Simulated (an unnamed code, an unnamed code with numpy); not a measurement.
## SiO2: Seebeck coefficient, 300 K against p-type doping, fitted and tested on a withheld row

System: SiO2, 4 Si and 8 O in the cell, space group Imma. Cell as run: a = 7.054, b = 7.054, c = 7.054 Å, angles 136.2, 94.5, 101.6°, 12 atoms. From the study “Carriers in SiO2”.

Method: DFT PBEsol, scalar-relativistic, plane waves, PAW; PAW set soft_1 (unnamed code). Settings shared by all rows: cutoff 600 eV. Semilocal functionals usually give gaps that are too small, and light masses that are too light along with them.

Boltzmann transport in rigid bands with a constant relaxation time, without phonon drag. Mean of the diagonal.

Results; the value marked ? is withheld:

```
p-type doping (cm⁻³)  Seebeck coefficient, 300 K (μV/K)
            1.000e17                              862.4
            1.000e18                              664.0
            3.000e18                              569.4
            1.000e19                              465.8
            3.000e19                                  ?
            1.000e20                              269.0
            3.000e20                              178.4
            1.000e21                               94.6
```

What Seebeck coefficient, 300 K should the row at p-type doping = 3.000e19 cm⁻³ hold? Fit a suitable law to the other rows.

**Law.** For a non-degenerate semiconductor the Seebeck coefficient moves by (k/e) ln 10 = 198 μV/K for each decade of carriers, a straight line in log10 n. Only rows with |S| over 200 μV/K (a picked bound, near the onset of degeneracy) and past any maximum of |S| are used. In symbols, S = c0 + c1 log10 n, with Seebeck coefficient, 300 K in μV/K.

**Fit.** Least squares on 5 rows: the means are 18.4954 for log10 n and 566.12 for the value; the sums about the means are Sxx = 5.00042 and Sxy = -989.275. So c1 = Sxy/Sxx = -197.838 and c0 = 566.12 − c1 × 18.4954 = 4225.22.

```
p-type doping (cm⁻³)  log10 n  computed     fit  computed − fit
            1.000e17       17     862.4  861.97            0.43
            1.000e18       18     664.0  664.14           -0.14
            3.000e18   18.477     569.4  569.77           -0.37
            1.000e19       19     465.8  466.30           -0.50
            1.000e20       20     269.0  268.46            0.54
```

The slope is -198 μV/K a decade, 100 % of the non-degenerate 198.

**Prediction.** At p-type doping = 3.000e19 cm⁻³, log10 n = 19.477, so the law predicts 371.93 μV/K. The computed value is 371.5 μV/K, 0.43 below the prediction (0.1 % of it). The row lies between fitted rows, so this is an interpolation. The miss is about equal to the rms residual of the fit, 0.42.

Wall times in the study that this comes from, which may hold more runs than are used here (unnamed code, PBEsol, SiO2, 12 atoms, k-mesh 4×4×4, cutoff 600 eV), all on 4 threads of Arm Neoverse V1, shared host:

| run | dense mesh | runs | wall time |
| --- | --- | --- | --- |
| SCF | – | 1 | 9.8 s |
| cell relaxation | – | 2 | 38 s each |
| SCF, dense-mesh levels and bands, from a saved state | 8×8×8 | 1 | 42 s |
| SCF and states at listed k-points, from a saved state | – | 1 | 47 s |

Each time is that of one step. Some steps read the files of earlier runs, which need not all be listed here.

[Launcher and loader lines and one remark on files are left out of these logs.]

[Logs are printed without paths, hosts, clocks, repeated set-up lines and the standing remarks that a program may print on its own settings, such as how far it seeks lower states.]

[Hosts, paths, dates, database ids (printed as entryN), source tags and the programs' standing remarks are cut or masked in the printed files.]
